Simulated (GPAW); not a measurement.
# Core-hole calculation of the O K edge in KBiO3 (Pm-3m)

Aim: the near-edge shape at the O K edge of KBiO3 (Pm-3m), and what the core hole does to it.

Main program and level: GPAW 26.7.0; X-ray absorption from dipole matrix elements to empty bands, plane-wave PAW LDA, without spin-orbit coupling.

## (1) Set-up

It takes space group Pm-3m (No. 221, cubic). The conventional cell has a = 4.284 Å, b = 4.284 Å, c = 4.284 Å, α = 90.00°, β = 90.00°, γ = 90.00°. Nearest to Bi lie 6 O at 2.14 Å. Nearest to K lie 12 O at 3.03 Å. Nearest to O lie 2 Bi at 2.14 Å and 4 K at 3.03 Å. Farther neighbours and most contacts between anions are not listed.

As a file:

```cif
data_structure
_symmetry_space_group_name_H-M 'P 1'
_symmetry_Int_Tables_number 1
_cell_length_a 4.2842
_cell_length_b 4.2842
_cell_length_c 4.2842
_cell_angle_alpha 90.000
_cell_angle_beta 90.000
_cell_angle_gamma 90.000
_cell_volume 78.63
loop_
_atom_site_label
_atom_site_type_symbol
_atom_site_fract_x
_atom_site_fract_y
_atom_site_fract_z
_atom_site_occupancy
Bi1 Bi 0.50000 0.50000 0.50000 1
K2 K 0.00000 0.00000 0.00000 1
O3 O 0.00000 0.50000 0.50000 1
O4 O 0.50000 0.00000 0.50000 1
O5 O 0.50000 0.50000 0.00000 1
```

## (2) Ground state of the crystal

A plain self-consistent run shows whether there is a gap, which decides the set-up of the core-hole run.

scf.py reads:

```python
import numpy as np
from ase import Atoms
from ase.parallel import parprint, paropen
from gpaw import GPAW, PW, FermiDirac, Mixer, MixerDif, setup_paths
from gpaw.test import gen
setup_paths.insert(0, '.')
gen('O', name='nch1s', xcname='LDA', corehole=(1, 0, 0), write_xml=True)
from gpaw.mpi import world
world.barrier()

atoms = Atoms('BiKO3',
    cell=[[4.284204, 0, 0],
     [0, 4.284204, 0],
     [0, 0, 4.284204]],
    scaled_positions=[[0.5, 0.5, 0.5],
     [0, 0, 0],
     [0, 0.5, 0.5],
     [0.5, 0, 0.5],
     [0.5, 0.5, 0]],
    pbc=True)
atoms.calc = calc = GPAW(legacy_gpaw=True, mode=PW(500), xc='LDA', setups={2: 'nch1s'},
    kpts={'size': (6, 6, 6), 'gamma': True}, occupations=FermiDirac(0.05),
    charge=0, mixer=Mixer(0.1, 5, 50), maxiter=150,
    convergence={'density': 0.0001}, txt='scf.txt')
energy = atoms.get_potential_energy() + calc.get_reference_energy()
ef = calc.get_fermi_level()
out = dict(energy=energy, fermi=ef, forces=atoms.get_forces().tolist())
parprint(f'all-electron energy {energy:.4f} eV, Fermi level {ef:.4f} eV')
ev = np.array([[calc.get_eigenvalues(k, s) for k in range(len(calc.get_ibz_k_points()))] for s in range(calc.get_number_of_spins())])
out['homo'], out['lumo'], out['counts'] = ev[ev < ef].max(), ev[ev > ef].min(), sorted(set((ev < ef).sum((0, 2)).tolist()))
out['filled'] = (ev[:, 0] < ef).sum(1).tolist()
import json
with paropen('out.json', 'w') as f:
    json.dump(out, f)
```

The run is started by

```sh
> OMP_NUM_THREADS=1 mpirun -n 4 gpaw python scf.py
```

Numbers of over 12 decimals in the logs are rounded to 6 here.

Output:

```text
Input parameters:
  convergence: {density: 0.0001}
  kpts: {gamma: True,
         size: (6, 6, 6)}
  maxiter: 150
  mixer: {backend: pulay,
          beta: 0.1,
          method: separate,
          nmaxold: 5,
          weight: 50}
  mode: {ecut: 500.0,
         name: pw}
  occupations: {fixmagmom: False,
                name: fermi-dirac,
                width: 0.05}
  setups: {2: nch1s}

Initialize ...

[... PAW data sets ...]

Reference energy: -606962.741865  # eV

Spin-paired calculation

[... convergence settings ...]
Symmetries present (total): 16
  [... symmetry matrices ...]

216 k-points: 6 x 6 x 6 Monkhorst-Pack grid + [1/12,1/12,1/12]
40 k-points in the irreducible part of the Brillouin zone
       k-points in crystal coordinates                weights
   0:     0.00000000    0.00000000    0.00000000          1/216
   1:     0.00000000    0.16666667    0.00000000          4/216
   2:     0.00000000    0.16666667    0.16666667          4/216
   3:     0.00000000    0.33333333    0.00000000          4/216
   4:     0.00000000    0.33333333    0.16666667          8/216
   5:     0.00000000    0.33333333    0.33333333          4/216
   6:     0.00000000    0.50000000    0.00000000          2/216
   7:     0.00000000    0.50000000    0.16666667          4/216
   8:     0.00000000    0.50000000    0.33333333          4/216
   9:     0.00000000    0.50000000    0.50000000          1/216
          ...
  39:     0.50000000    0.50000000    0.50000000          1/216

Wave functions: Plane wave expansion
  Cutoff energy: 500.000 eV
  Number of coefficients (min, max): 1980, 2016
  Pulay-stress correction: 0.000000 eV/Ang^3 (de/decut=0.000000)
  Using FFTW library
  Wavefunction extrapolation:
    Improved wavefunction reuse through dual PAW basis

Occupation numbers: Fermi-Dirac:
  width: 0.0500  # eV

Eigensolver
   Davidson(niter=2)

Densities:
  Coarse grid: 24*24*24 grid
  Fine grid: 48*48*48 grid
  Total Charge: 0.000000

Density mixing:
  Method: separate
  Backend: pulay
  Linear mixing parameter: 0.1
  old densities: 5
  Width of damping distribution: 1.1
  Damping of long wavelength oscillations: 50

[... Hamiltonian set-up ...]
Number of atoms: 5
Number of atomic orbitals: 26
Number of bands in calculation: 26
Number of valence electrons: 42
Bands to converge: occupied

... initialized

Initializing position-dependent things.

Density initialized from atomic densities
Creating initial wave functions:
  26 bands from LCAO basis set

Positions:
   0 Bi     2.142102    2.142102    2.142102    ( 0.0000,  0.0000,  0.0000)
   1 K      0.000000    0.000000    0.000000    ( 0.0000,  0.0000,  0.0000)
   2 O      0.000000    2.142102    2.142102    ( 0.0000,  0.0000,  0.0000)
   3 O      2.142102    0.000000    2.142102    ( 0.0000,  0.0000,  0.0000)
   4 O      2.142102    2.142102    0.000000    ( 0.0000,  0.0000,  0.0000)

Unit cell:
           periodic     x           y           z      points  spacing
  1. axis:    yes    4.284204    0.000000    0.000000    24     0.1785
  2. axis:    yes    0.000000    4.284204    0.000000    24     0.1785
  3. axis:    yes    0.000000    0.000000    4.284204    24     0.1785

  Lengths:   4.284204   4.284204   4.284204
  Angles:   90.000000  90.000000  90.000000

Effective grid spacing dv^(1/3) = 0.1785

iter:   1   -32.408990
iter:   2   -30.704045   -1.02  -0.97
iter:   3   -29.188373   -0.85  -1.09
iter:   4   -29.160046   -1.64  -1.46
iter:   5   -29.089102   -2.16  -1.83
iter:   6   -29.083207   -3.74  -2.33
iter:   7   -29.080414c  -3.29  -2.46
iter:   8   -29.080309c  -3.97  -2.82
iter:   9   -29.079833c  -4.41  -2.89
iter:  10   -29.079801c  -5.22  -3.33
iter:  11   -29.079801c  -6.55  -3.77
iter:  12   -29.079796c  -6.89  -3.76
iter:  13   -29.079790c  -6.05  -3.80
iter:  14   -29.079790c  -7.14  -4.09c
iter:  15   -29.079793c  -6.90  -4.33c
iter:  16   -29.079790c  -7.36  -4.28c
iter:  17   -29.079790c  -8.45c -4.59c

Converged after 17 iterations.

Dipole moment: (0.000000, 0.000000, 0.000000) |e|*Ang

Energy contributions relative to reference atoms: (reference = -606962.741865)

Kinetic:        +23.778874
Potential:      -18.506493
External:        +0.000000
XC:             -31.650811
Entropy (-ST):   -0.018491
Local:           -2.692114
SIC:             +0.000000
--------------------------
Free energy:    -29.089036
Extrapolated:   -29.079790

Showing only first 2 kpts
 Kpt  Band  Eigenvalues  Occupancy
  0    19      2.49167    2.00000
  0    20      2.49167    2.00000
  0    21      2.49167    2.00000
  0    22      9.43826    0.00000

  1    19      2.46286    2.00000
  1    20      2.46286    2.00000
  1    21      2.57461    1.99999
  1    22      9.82501    0.00000

Fermi level: 3.21259

No gap
No difference between direct/indirect transitions

Forces in eV/Ang:
  0 Bi    0.00000    0.00000    0.00000
  1 K    -0.00000    0.00000    0.00000
  2 O    -0.00000    0.00000    0.00000
  3 O     0.00000    0.00000    0.00000
  4 O     0.00000    0.00000    0.00000
Scalar-relativistic atomic LDA calculation for O (Oxygen, Z=8)
Core hole in 1s state (1s occupation: 2.0)
300 radial gridpoints.
|------------------------------------------------|
|------------------------------------------------|
[... the atom generator's iteration count ...]

Energy contributions:
-------------------------
Kinetic:      +74.266897
XC:            -7.772280
Potential:   -141.018865
-------------------------
Total:        -74.524248

state      eigenvalue         ekin         rmax
-----------------------------------------------
1s^2.0 :   -18.772897    28.821965        0.130
2s^2.0 :    -0.872866     3.204810        0.874
2p^4.0 :    -0.337925     2.553337        0.813
-----------------------------------------------
(units: Bohr and Hartree)

Generating PAW setup
Kinetic energy of the core from tauc = 57.689706
Cutoffs:
rc(s)=1.300
rc(p)=1.130
rc(d)=1.170
rc(vbar)=1.300
rc(comp)=1.260
rc(nct)=1.300

Kinetic energy of the core states: 57.643930
Charge: 0.0
Core electrons: 2.0
Valence electrons: 6.0
Pseudo-core charge: 0.000776
Shape function alpha=6.299
Pseudo-electron charge 5.666261
state    eigenvalue         norm
--------------------------------
2s(2) :    -0.872866     1.079797
*s    :     0.127134
2p(4) :    -0.337925     0.876472
*p    :     0.662075
*d    :     0.000000
--------------------------------

Diagonalizing with gridspacing h=0.050

state   all-electron     PAW
-------------------------------
2s:      -0.872866    -0.873954
2p:      -0.337925    -0.341740
*d:                    0.050276
*f:                    0.077289
-------------------------------
all-electron energy -606991.8217 eV, Fermi level 3.2126 eV
```

Run time: 12 s. Hardware: 4 MPI ranks of Arm Neoverse V2, shared host; peak memory 0.2 GiB.

The mesh shows no gap, so the system is treated as a metal and the core electron is put at the Fermi level (neutral cell).

## (3) Spectrum without a core hole, O atom 3

This cheap baseline ignores the attraction of the hole: it shows the absorber's empty states as they are in the ground state. The data set with a hole of occupation 0 only carries the core orbital.

The absorber has 2 Bi at 2.14 Å (linear, site symmetry 4/mmm).

xas.py reads:

```python
import numpy as np
from ase import Atoms
from ase.parallel import parprint, paropen
from gpaw import GPAW, PW, FermiDirac, Mixer, MixerDif, setup_paths
from gpaw.test import gen
setup_paths.insert(0, '.')
gen('O', name='nch1s', xcname='LDA', corehole=(1, 0, 0), write_xml=True)
from gpaw.mpi import world
world.barrier()

atoms = Atoms('BiKO3',
    cell=[[4.284204, 0, 0],
     [0, 4.284204, 0],
     [0, 0, 4.284204]],
    scaled_positions=[[0.5, 0.5, 0.5],
     [0, 0, 0],
     [0, 0.5, 0.5],
     [0.5, 0, 0.5],
     [0.5, 0.5, 0]],
    pbc=True)
atoms.calc = calc = GPAW(legacy_gpaw=True, mode=PW(500), xc='LDA', setups={2: 'nch1s'},
    kpts={'size': (8, 8, 8), 'gamma': True}, occupations=FermiDirac(0.1),
    charge=0, mixer=Mixer(0.1, 5, 50), maxiter=150,
    convergence={'density': 0.0001}, txt='scf.txt')
energy = atoms.get_potential_energy() + calc.get_reference_energy()
ef = calc.get_fermi_level()
out = dict(energy=energy, fermi=ef, forces=atoms.get_forces().tolist())
parprint(f'all-electron energy {energy:.4f} eV, Fermi level {ef:.4f} eV')
ev = np.array([[calc.get_eigenvalues(k, s) for k in range(len(calc.get_ibz_k_points()))] for s in range(calc.get_number_of_spins())])
out['homo'], out['lumo'], out['counts'] = ev[ev < ef].max(), ev[ev > ef].min(), sorted(set((ev < ef).sum((0, 2)).tolist()))
out['filled'] = (ev[:, 0] < ef).sum(1).tolist()

from ase.units import Ha
from gpaw.xas import dipole_matrix_elements
nb = int(calc.get_number_of_electrons() / 2) + 50
top, nb = nb, nb + 8 + nb // 12
nscf = calc.fixed_density(kpts={'size': (7, 7, 7), 'gamma': True}, nbands=nb,
    convergence={'bands': top, 'eigenstates': 1e-5}, maxiter=60, txt='nscf.txt')
cell = atoms.cell.array
ops = [cell.T @ U.T @ np.linalg.inv(cell.T) for U in nscf.wfs.kd.symmetry.op_scc]
E = np.arange(-25, 34, 0.1)
fwhm = np.interp(E, [4, 25], [0.9, 3.5])
Y, X, zero, highest = 0, 0, 1e9, 1e9
for spin in range(nscf.get_number_of_spins()):
    wfs = nscf.wfs
    A = dipole_matrix_elements(wfs.setups[2])
    eps = np.zeros((wfs.kd.nibzkpts, nb))
    d = np.zeros((3, A.shape[1], wfs.kd.nibzkpts, nb), complex)
    for kpt in wfs.kpt_u:
        if kpt.s == spin and 2 in kpt.P_ani:
            eps[kpt.k] = kpt.eps_n * Ha
            d[:, :, kpt.k] = (kpt.weight * wfs.nspins / 2) ** 0.5 * np.inner(A, kpt.P_ani[2])
    world.sum(eps)
    world.sum(d)
    T = np.einsum('amkn,bmkn->abkn', d, d.conj()).real
    T = sum(np.einsum('ai,ijkn,bj->abkn', R, T, R) for R in ops) / len(ops)
    empty = eps > ef
    zero, highest = min(zero, eps[empty].min()), min(highest, eps[:, top - 1].min())
    lines = [(eps, T, empty)] if spin == 0 else lines + [(eps, T, empty)]
for eps, T, empty in lines:
    f = np.einsum('aakn->akn', T).reshape(3, -1)
    x = eps.ravel() - zero
    w = np.interp(x, E, fwhm) / 2.35482
    g = np.exp(-0.5 * ((E[:, None] - x) / w) ** 2) / (w * (2 * np.pi) ** 0.5)
    Y = Y + (f * empty.ravel()) @ g.T
    X = X + (f * ~empty.ravel()) @ g.T
out.update(E=E.round(2).tolist(), xas=Y.tolist(), xes=X.tolist(), zero=zero, valid=highest - zero, nk=len(eps), nb=nb)
for i in range(0, len(E), 10):
    parprint(f'{E[i]:7.2f}', *(f'{v:10.3e}' for v in Y[:, i]))
import json
with paropen('out.json', 'w') as f:
    json.dump(out, f)
```

The run is started by

```sh
> OMP_NUM_THREADS=1 mpirun -n 4 gpaw python xas.py
```

Output:

```text
Input parameters:
  convergence: {density: 0.0001}
  kpts: {gamma: True,
         size: (8, 8, 8)}
  maxiter: 150
  mixer: {backend: pulay,
          beta: 0.1,
          method: separate,
          nmaxold: 5,
          weight: 50}
  mode: {ecut: 500.0,
         name: pw}
  occupations: {fixmagmom: False,
                name: fermi-dirac,
                width: 0.1}
  setups: {2: nch1s}

Initialize ...

[...]
*p    :     0.662075
*d    :     0.000000
--------------------------------

Diagonalizing with gridspacing h=0.050

state   all-electron     PAW
-------------------------------
2s:      -0.872866    -0.873954
2p:      -0.337925    -0.341740
*d:                    0.050276
*f:                    0.077289
-------------------------------
all-electron energy -606991.7982 eV, Fermi level 3.2732 eV
[...]
32.00  1.510e-04  6.358e-05  6.358e-05
  33.00  1.341e-04  6.221e-05  6.221e-05
[key lines of the parts left out:]
Converged after 15 iterations.
Dipole moment: (0.000000, 0.000000, 0.000000) |e|*Ang
Free energy:    -29.093134
Fermi level: 3.27316
```

Elapsed: 36 s, on 4 MPI ranks; peak memory 0.29 GiB.

The O K spectrum, O atom 3, no core hole (energy from the lowest empty level; intensity scaled to a mean of 1 over the first 20 eV):

| E (eV) | intensity |
| --- | --- |
| -2.0 | 0.00 |
| -1.4 | 0.00 |
| -0.8 | 0.03 |
| -0.2 | 0.39 |
| 0.4 | 0.74 |
| 1.0 | 0.85 |
| 1.6 | 1.32 |
| 2.2 | 1.26 |
| 2.8 | 0.89 |
| 3.4 | 0.51 |
| 4.0 | 0.11 |
| 4.6 | 0.03 |
| 5.2 | 0.13 |
| 5.8 | 0.48 |
| 6.4 | 1.08 |
| 7.0 | 1.61 |
| 7.6 | 1.78 |
| 8.2 | 2.04 |
| 8.8 | 2.56 |
| 9.4 | 2.64 |
| 10.0 | 2.16 |
| 10.6 | 1.79 |
| 11.2 | 1.51 |
| 11.8 | 1.21 |
| 12.4 | 1.02 |
| 13.0 | 0.91 |
| 13.6 | 0.72 |
| 14.2 | 0.48 |
| 14.8 | 0.32 |
| 15.4 | 0.28 |
| 16.0 | 0.34 |
| 16.6 | 0.44 |
| 17.2 | 0.56 |
| 17.8 | 0.67 |
| 18.4 | 0.79 |
| 19.0 | 0.89 |
| 19.6 | 0.93 |
| 20.2 | 0.90 |
| 20.8 | 0.79 |
| 21.4 | 0.67 |
| 22.0 | 0.57 |
| 22.6 | 0.52 |
| 23.2 | 0.51 |
| 23.8 | 0.52 |
| 24.4 | 0.55 |
| 25.0 | 0.59 |
| 25.6 | 0.65 |
| 26.2 | 0.73 |
| 26.8 | 0.83 |
| 27.4 | 0.93 |
| 28.0 | 1.01 |
| 28.6 | 1.08 |
| 29.2 | 1.12 |
| 29.8 | 1.15 |
| 30.4 | 1.17 |
| 31.0 | 1.18 |
| 31.6 | 1.16 |

Main maxima below 24 eV (height): 1.9 eV (1.41), 9.2 eV (2.70) and 19.6 eV (0.93). A K edge sees empty p states on the absorber.

The same matrix elements for filled bands give the O K emission of O atom 3 (ground-state approximation; energy from the lowest empty level, largest value 1):

| E (eV) | emission |
| --- | --- |
| -24.00 | 0.00 |
| -23.25 | 0.00 |
| -22.50 | 0.00 |
| -21.75 | 0.00 |
| -21.00 | 0.00 |
| -20.25 | 0.00 |
| -19.50 | 0.00 |
| -18.75 | 0.00 |
| -18.00 | 0.00 |
| -17.25 | 0.00 |
| -16.50 | 0.00 |
| -15.75 | 0.00 |
| -15.00 | 0.00 |
| -14.25 | 0.00 |
| -13.50 | 0.00 |
| -12.75 | 0.00 |
| -12.00 | 0.00 |
| -11.25 | 0.00 |
| -10.50 | 0.01 |
| -9.75 | 0.02 |
| -9.00 | 0.02 |
| -8.25 | 0.02 |
| -7.50 | 0.01 |
| -6.75 | 0.01 |
| -6.00 | 0.01 |
| -5.25 | 0.08 |
| -4.50 | 0.14 |
| -3.75 | 0.10 |
| -3.00 | 0.13 |
| -2.25 | 0.36 |
| -1.50 | 0.67 |
| -0.75 | 0.97 |
| 0.00 | 0.32 |
| 0.75 | 0.01 |
| 1.50 | 0.00 |
| 2.25 | 0.00 |
| 3.00 | 0.00 |

Emission maxima: -4.2 eV (0.15) and -0.8 eV (1.00).

## (4) Reference energy of the supercell

The photon energy needs a difference of total energies, so the cell and mesh of the coming hole run are first run without a hole.

scf.py: that of step 2 with these lines changed.

```diff
@@ -10,14 +10,29 @@
 
-atoms = Atoms('BiKO3',
-    cell=[[4.284204, 0, 0],
-     [0, 4.284204, 0],
-     [0, 0, 4.284204]],
-    scaled_positions=[[0.5, 0.5, 0.5],
+atoms = Atoms('Bi4K4O12',
+    cell=[[4.284204, 4.284204, 4.284204],
+     [-4.284204, 4.284204, -4.284204],
+     [-4.284204, 4.284204, 4.284204]],
+    scaled_positions=[[0.5, 0, 0],
+     [0, 0.5, 0],
+     [0.5, 0.5, 0.5],
+     [0, 0, 0.5],
      [0, 0, 0],
+     [0.5, 0.5, 0],
      [0, 0.5, 0.5],
      [0.5, 0, 0.5],
-     [0.5, 0.5, 0]],
+     [0.25, 0, 0.25],
+     [0.75, 0.5, 0.25],
+     [0.25, 0.5, 0.75],
+     [0.75, 0, 0.75],
+     [0.25, 0.75, 0],
+     [0.75, 0.25, 0],
+     [0.25, 0.25, 0.5],
+     [0.75, 0.75, 0.5],
+     [0.5, 0.25, 0.75],
+     [0, 0.75, 0.75],
+     [0.5, 0.75, 0.25],
+     [0, 0.25, 0.25]],
     pbc=True)
-atoms.calc = calc = GPAW(legacy_gpaw=True, mode=PW(500), xc='LDA', setups={2: 'nch1s'},
-    kpts={'size': (6, 6, 6), 'gamma': True}, occupations=FermiDirac(0.05),
+atoms.calc = calc = GPAW(legacy_gpaw=True, mode=PW(500), xc='LDA', setups={8: 'nch1s'},
+    kpts={'size': (4, 4, 4), 'gamma': True}, occupations=FermiDirac(0.1),
     charge=0, mixer=Mixer(0.1, 5, 50), maxiter=150,
```

The run is started by

```sh
> OMP_NUM_THREADS=1 mpirun -n 4 gpaw python scf.py
```

Output:

```text
Input parameters:
  convergence: {density: 0.0001}
  kpts: {gamma: True,
         size: (4, 4, 4)}
  maxiter: 150
  mixer: {backend: pulay,
          beta: 0.1,
          method: separate,
          nmaxold: 5,
          weight: 50}
  mode: {ecut: 500.0,
         name: pw}
  occupations: {fixmagmom: False,
                name: fermi-dirac,
                width: 0.1}
  setups: {8: nch1s}

Initialize ...

[...]
2s(2) :    -0.872866     1.079797
*s    :     0.127134
2p(4) :    -0.337925     0.876472
*p    :     0.662075
*d    :     0.000000
--------------------------------

Diagonalizing with gridspacing h=0.050

state   all-electron     PAW
-------------------------------
2s:      -0.872866    -0.873954
2p:      -0.337925    -0.341740
*d:                    0.050276
*f:                    0.077289
-------------------------------
all-electron energy -2427967.1812 eV, Fermi level 3.2730 eV
[key lines of the parts left out:]
Converged after 16 iterations.
Dipole moment: (-0.000000, 0.000000, -0.000000) |e|*Ang
Free energy:   -116.365019
Fermi level: 3.27296
```

Wall time 2.1 min (4 MPI ranks); peak memory 0.45 GiB; 8.2 min of CPU time.

Reference energy: -2427967.181 eV with the cores included.

(Part 1 of 3 ends here.)

[Banner, clock and machine lines of the logs are left out without a mark of their own.]

[Logs are printed without paths, hosts, clocks, repeated set-up lines and the standing remarks that a program may print on its own settings, such as how far it seeks lower states.]

[Hosts, paths, dates, database ids (printed as entryN), source tags and the programs' standing remarks are cut or masked in the printed files.]

[Lists of maxima count a maximum above −3 eV only where it reaches 4 % of the highest in the window and stands out from its surroundings by 2 % of it (1.5 % where it reaches 55 %); shoulders and weaker maxima are passed over, and of the rest the first, up to two pre-edge ones and the few strongest are named.]
